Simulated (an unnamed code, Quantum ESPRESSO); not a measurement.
## Quantum ESPRESSO and the unnamed code on the carriers of KBr

Wanted: the same band-edge quantities of KBr from two programs at one cell.

Main program and level: Quantum ESPRESSO 7.5 and the unnamed code; DFT LDA, scalar-relativistic, plane waves, PseudoDojo norm-conserving pseudopotentials.

### Step 1. Set-up

Symmetry: Pm-3m, No. 221, cubic system. Conventional cell: a = 3.827 Å, b = 3.827 Å, c = 3.827 Å, α = 90.00°, β = 90.00°, γ = 90.00°. K has 8 Br at 3.31 Å nearest. Nearest to Br lie 8 K at 3.31 Å. Farther neighbours and most contacts between anions are not listed.

### Step 2. Ground state, Quantum ESPRESSO

The self-consistent density of the unstrained cell, on which its band runs build.

File scf.in:

```
&CONTROL
  calculation = 'scf'
  prefix      = 'x'
  outdir      = './tmp'
  pseudo_dir  = './pseudo'
  tprnfor     = .true.
  tstress     = .true.
/
&SYSTEM
  ibrav       = 0
  nat         = 2
  ntyp        = 2
  ecutwfc     = 72.0
  occupations = 'fixed'
  nbnd        = 10
/
&ELECTRONS
  conv_thr         = 1.0d-12
  mixing_beta      = 0.7
  electron_maxstep = 100
/
ATOMIC_SPECIES
 K      39.0983  K.upf
 Br     79.9040  Br.upf
CELL_PARAMETERS angstrom
     3.827325953    0.000000000    0.000000000
     0.000000000    3.827325953    0.000000000
     0.000000000    0.000000000    3.827325953
ATOMIC_POSITIONS crystal
 K      0.000000000   0.000000000   0.000000000
 Br     0.500000000   0.500000000   0.500000000
K_POINTS automatic
 6 6 6 0 0 0
```

On the command line:

```sh
> OMP_NUM_THREADS=1 mpirun -n 4 pw.x -nk 4 -in scf.in > scf.out
```

The log of the run:

```text
Program PWSCF v.7.5

     This program is part of the open-source Quantum ESPRESSO suite
     for quantum simulation of materials; please cite
         "P. Giannozzi et al., J. Phys.:Condens. Matter 21 395502 (2009);
         "P. Giannozzi et al., J. Phys.:Condens. Matter 29 465901 (2017);
         "P. Giannozzi et al., J. Chem. Phys. 152 154105 (2020);
     in publications or presentations arising from this work. More details at

     Message from routine setup:
     using ibrav=0 with symmetry is DISCOURAGED, use correct ibrav instead

     G-vector sticks info
     --------------------
     sticks:   dense  smooth     PW     G-vecs:    dense   smooth      PW
     Sum        1201    1201    357                31343    31343    5041

     Using Slab Decomposition

     bravais-lattice index     =            0
     lattice parameter (alat)  =       7.2326  a.u.
     unit-cell volume          =     378.3406 (a.u.)^3
     number of atoms/cell      =            2
     number of atomic types    =            2
     number of electrons       =        16.00
     number of Kohn-Sham states=           10
     kinetic-energy cutoff     =      72.0000  Ry
     charge density cutoff     =     288.0000  Ry
     scf convergence threshold =      1.0E-12
     mixing beta               =       0.7000
     number of iterations used =            8  plain     mixing
     Exchange-correlation= SLA  PW   NOGX NOGC
                           (   1   4   0   0   0   0   0)

     celldm(1)=   7.232598  celldm(2)=   0.000000  celldm(3)=   0.000000
     celldm(4)=   0.000000  celldm(5)=   0.000000  celldm(6)=   0.000000

     crystal axes: (cart. coord. in units of alat)
               a(1) = (   1.000000   0.000000   0.000000 )
               a(2) = (   0.000000   1.000000   0.000000 )
               a(3) = (   0.000000   0.000000   1.000000 )

     reciprocal axes: (cart. coord. in units 2 pi/alat)
               b(1) = (  1.000000  0.000000  0.000000 )
               b(2) = (  0.000000  1.000000  0.000000 )
               b(3) = (  0.000000  0.000000  1.000000 )

     PseudoPot. # 1 for K  read from file:
     ./pseudo/K.upf
     Pseudo is Norm-conserving + core correction, Zval =  9.0
     Using radial grid of 2170 points,  6 beta functions with:
                l(1) =   0
                l(2) =   0
                l(3) =   1
                l(4) =   1
                l(5) =   2
                l(6) =   2

     PseudoPot. # 2 for Br read from file:
     ./pseudo/Br.upf
     Pseudo is Norm-conserving + core correction, Zval =  7.0
     Using radial grid of 1084 points,  6 beta functions with:
                l(1) =   0
                l(2) =   0
                l(3) =   1
                l(4) =   1
                l(5) =   2
                l(6) =   2

     atomic species   valence    mass     pseudopotential
     K                 9.00    39.09830     K ( 1.00)
     Br                7.00    79.90400     Br( 1.00)

     48 Sym. Ops., with inversion, found

   Cartesian axes

     site n.     atom                  positions (alat units)
         1        K      tau(   1) = (   0.0000000   0.0000000   0.0000000  )
         2        Br     tau(   2) = (   0.5000000   0.5000000   0.5000000  )

     number of k points=    20
                       cart. coord. in units 2pi/alat
        k(    1) = (   0.0000000   0.0000000   0.0000000), wk =   0.0092593
        k(    2) = (   0.0000000   0.0000000   0.1666667), wk =   0.0555556
        k(    3) = (   0.0000000   0.0000000   0.3333333), wk =   0.0555556
        k(    4) = (   0.0000000   0.0000000  -0.5000000), wk =   0.0277778
        k(    5) = (   0.0000000   0.1666667   0.1666667), wk =   0.1111111
        k(    6) = (   0.0000000   0.1666667   0.3333333), wk =   0.2222222
        k(    7) = (   0.0000000   0.1666667  -0.5000000), wk =   0.1111111
        k(    8) = (   0.0000000   0.3333333   0.3333333), wk =   0.1111111
        k(    9) = (   0.0000000   0.3333333  -0.5000000), wk =   0.1111111
        k(   10) = (   0.0000000  -0.5000000  -0.5000000), wk =   0.0277778
        k(   11) = (   0.1666667   0.1666667   0.1666667), wk =   0.0740741
        k(   12) = (   0.1666667   0.1666667   0.3333333), wk =   0.2222222
        k(   13) = (   0.1666667   0.1666667  -0.5000000), wk =   0.1111111
        k(   14) = (   0.1666667   0.3333333   0.3333333), wk =   0.2222222
        k(   15) = (   0.1666667   0.3333333  -0.5000000), wk =   0.2222222
        k(   16) = (   0.1666667  -0.5000000  -0.5000000), wk =   0.0555556
        k(   17) = (   0.3333333   0.3333333   0.3333333), wk =   0.0740741
        k(   18) = (   0.3333333   0.3333333  -0.5000000), wk =   0.1111111
        k(   19) = (   0.3333333  -0.5000000  -0.5000000), wk =   0.0555556
        k(   20) = (  -0.5000000  -0.5000000  -0.5000000), wk =   0.0092593

     Dense  grid:    31343 G-vectors     FFT dimensions: (  40,  40,  40)

     Initial potential from superposition of free atoms

     starting charge      15.9839, renormalised to      16.0000
     Starting wfcs are    9 randomized atomic wfcs +    1 random wfcs

     per-process dynamical memory:    21.5 Mb

     Self-consistent Calculation

     iteration #  1     ecut=    72.00 Ry     beta= 0.70
     Davidson diagonalization with overlap
     ethr =  1.00E-02,  avg # of iterations =  5.1

     Threshold (ethr) on eigenvalues was too large:
     Diagonalizing with lowered threshold

     Davidson diagonalization with overlap
     ethr =  2.35E-04,  avg # of iterations =  3.6

     total energy              =     -91.65120946 Ry
     estimated scf accuracy    <       0.03316866 Ry

     iteration #  2     ecut=    72.00 Ry     beta= 0.70
     Davidson diagonalization with overlap
     ethr =  2.07E-04,  avg # of iterations =  3.6

     total energy              =     -91.66085383 Ry
     estimated scf accuracy    <       0.00632836 Ry

     iteration #  3     ecut=    72.00 Ry     beta= 0.70
     Davidson diagonalization with overlap
     ethr =  3.96E-05,  avg # of iterations =  3.3

     total energy              =     -91.66222359 Ry
     estimated scf accuracy    <       0.00011412 Ry

     iteration #  4     ecut=    72.00 Ry     beta= 0.70
     Davidson diagonalization with overlap
     ethr =  7.13E-07,  avg # of iterations =  6.8

     total energy              =     -91.66229314 Ry
     estimated scf accuracy    <       0.00000643 Ry

     iteration #  5     ecut=    72.00 Ry     beta= 0.70
     Davidson diagonalization with overlap
     ethr =  4.02E-08,  avg # of iterations =  2.9

     total energy              =     -91.66229496 Ry
     estimated scf accuracy    <       0.00000028 Ry

     iteration #  6     ecut=    72.00 Ry     beta= 0.70
     Davidson diagonalization with overlap
     ethr =  1.75E-09,  avg # of iterations =  3.6

     total energy              =     -91.66229503 Ry
     estimated scf accuracy    <       0.00000011 Ry

     iteration #  7     ecut=    72.00 Ry     beta= 0.70
     Davidson diagonalization with overlap
     ethr =  6.92E-10,  avg # of iterations =  2.0

     total energy              =     -91.66229505 Ry
     estimated scf accuracy    <          1.5E-09 Ry

     iteration #  8     ecut=    72.00 Ry     beta= 0.70
     Davidson diagonalization with overlap
     ethr =  9.32E-12,  avg # of iterations =  4.5

     total energy              =     -91.66229505 Ry
     estimated scf accuracy    <          3.0E-10 Ry

     iteration #  9     ecut=    72.00 Ry     beta= 0.70
     Davidson diagonalization with overlap
     ethr =  1.90E-12,  avg # of iterations =  2.5

     total energy              =     -91.66229505 Ry
     estimated scf accuracy    <          3.1E-12 Ry

     iteration # 10     ecut=    72.00 Ry     beta= 0.70
     Davidson diagonalization with overlap
     ethr =  1.00E-13,  avg # of iterations =  3.7

     End of self-consistent calculation

          k = 0.0000 0.0000 0.0000 (  3887 PWs)   bands (ev):

   -24.6318  -9.7130  -8.2323  -8.2323  -8.2323   3.1967   3.1967   3.1967
     7.5528   8.8431

          k = 0.0000 0.0000 0.1667 (  3899 PWs)   bands (ev):

   -24.6261  -9.7536  -8.2224  -8.2224  -8.1881   2.4513   3.1921   3.1921
     8.2657   9.6234

          k = 0.0000 0.0000 0.3333 (  3896 PWs)   bands (ev):

   -24.6145  -9.8392  -8.2026  -8.2026  -8.0865   1.3832   3.1809   3.1809
     9.5094   9.7557

          k = 0.0000 0.0000-0.5000 (  3948 PWs)   bands (ev):

   -24.6087  -9.8835  -8.1927  -8.1927  -8.0293   0.9496   3.1744   3.1744
    10.3306  11.7761

          k = 0.0000 0.1667 0.1667 (  3908 PWs)   bands (ev):

   -24.6204  -9.7525  -8.2990  -8.2133  -8.1159   2.3541   2.7103   3.2083
     8.8232   9.5391

          k = 0.0000 0.1667 0.3333 (  3900 PWs)   bands (ev):

   -24.6091  -9.7655  -8.3085  -8.1949  -8.0935   1.5228   2.6992   3.2396
     9.7488   9.9347

          k = 0.0000 0.1667-0.5000 (  3908 PWs)   bands (ev):

   -24.6035  -9.7796  -8.2714  -8.1857  -8.1131   1.1365   2.7468   3.2546
    10.0858  10.3838

          k = 0.0000 0.3333 0.3333 (  3922 PWs)   bands (ev):

   -24.5984  -9.6064  -8.4314  -8.2042  -8.1794   1.7290   2.0263   3.3623
     9.3155  10.0402

          k = 0.0000 0.3333-0.5000 (  3920 PWs)   bands (ev):

   -24.5930  -9.5214  -8.4233  -8.3328  -8.1716   1.5397   2.0547   3.4266
     8.9561  10.0644

          k = 0.0000-0.5000-0.5000 (  3900 PWs)   bands (ev):

   -24.5877  -9.3388  -8.4968  -8.4968  -8.1645   1.7622   1.7622   3.5193
     8.4118   9.8800

          k = 0.1667 0.1667 0.1667 (  3881 PWs)   bands (ev):

   -24.6149  -9.7280  -8.2873  -8.2873  -8.0819   2.3764   2.7056   2.7056
     9.4403  10.1166

          k = 0.1667 0.1667 0.3333 (  3899 PWs)   bands (ev):

   -24.6039  -9.6928  -8.3209  -8.2635  -8.1089   1.6449   2.6941   2.7685
    10.2201  10.3164

          k = 0.1667 0.1667-0.5000 (  3906 PWs)   bands (ev):

   -24.5983  -9.6837  -8.2711  -8.2515  -8.1779   1.2758   2.6871   2.8869
    10.4158  10.5881

          k = 0.1667 0.3333 0.3333 (  3906 PWs)   bands (ev):

   -24.5933  -9.5350  -8.4155  -8.2713  -8.2075   1.8149   1.9971   2.8178
     9.7400  10.9063

          k = 0.1667 0.3333-0.5000 (  3910 PWs)   bands (ev):

   -24.5880  -9.4495  -8.4084  -8.3502  -8.2407   1.5648   2.0241   2.8777
     9.3550  10.8437

          k = 0.1667-0.5000-0.5000 (  3900 PWs)   bands (ev):

   -24.5828  -9.2903  -8.4789  -8.4789  -8.2311   1.7165   1.7165   2.9077
     8.8977  10.8738

          k = 0.3333 0.3333 0.3333 (  3908 PWs)   bands (ev):

   -24.5831  -9.3763  -8.3835  -8.3835  -8.2963   1.9359   1.9359   2.0169
    10.3498  10.8770

          k = 0.3333 0.3333-0.5000 (  3892 PWs)   bands (ev):

   -24.5780  -9.2864  -8.4024  -8.3861  -8.3674   1.6062   1.9039   2.0766
    10.1140  10.7175

          k = 0.3333-0.5000-0.5000 (  3908 PWs)   bands (ev):

   -24.5729  -9.1895  -8.4427  -8.4427  -8.3610   1.6227   1.6227   1.9663
    10.1181  11.0623

          k =-0.5000-0.5000-0.5000 (  3912 PWs)   bands (ev):

   -24.5680  -9.1372  -8.4244  -8.4244  -8.4244   1.5746   1.5746   1.5746
    11.0011  11.0011

     highest occupied, lowest unoccupied level (ev):     3.5193    7.5528

!    total energy              =     -91.66229505 Ry
     estimated scf accuracy    <          2.6E-14 Ry

     The total energy is the sum of the following terms:
     one-electron contribution =     -19.18784514 Ry
     hartree contribution      =      15.38826346 Ry
     xc contribution           =     -22.89399606 Ry
     ewald contribution        =     -64.96871731 Ry

     convergence has been achieved in  10 iterations

     Forces acting on atoms (cartesian axes, Ry/au):

     atom    1 type  1   force =     0.00000000    0.00000000    0.00000000
     atom    2 type  2   force =     0.00000000    0.00000000    0.00000000

     Total force =     0.000000     Total SCF correction =     0.000000

     Computing stress (Cartesian axis) and pressure

          total   stress  (Ry/bohr**3)                   (kbar)     P=       -0.06
  -0.00000040   0.00000000   0.00000000           -0.06        0.00        0.00
   0.00000000  -0.00000040   0.00000000            0.00       -0.06        0.00
   0.00000000   0.00000000  -0.00000040            0.00        0.00       -0.06

     Writing all to output data dir ./tmp/x.save/ :
     XML data file, charge density, pseudopotentials, collected wavefunctions

   JOB DONE.
```

Elapsed: 4.3 s, on 4 MPI ranks of Arm Neoverse V1, shared host; peak memory 0.08 GiB.

This step gave:

```yaml
free_energy: -1247.1291 eV
energy_per_atom: -623.5645 eV
volume_per_atom: 28.03 Å³
pressure: -0.006000 GPa
gap_on_the_ground_state_mesh: 4.034 eV
```

At this level the gap is 4.03 eV on the k-mesh of the self-consistent run, which can miss the band edges.

(Part 1 of 4 ends here.)

[Launcher and loader lines and one remark on files are left out of these logs.]

[Logs are printed without paths, hosts, clocks, repeated set-up lines and the standing remarks that a program may print on its own settings, such as how far it seeks lower states.]

[Hosts, paths, dates, database ids (printed as entryN), source tags and the programs' standing remarks are cut or masked in the printed files.]
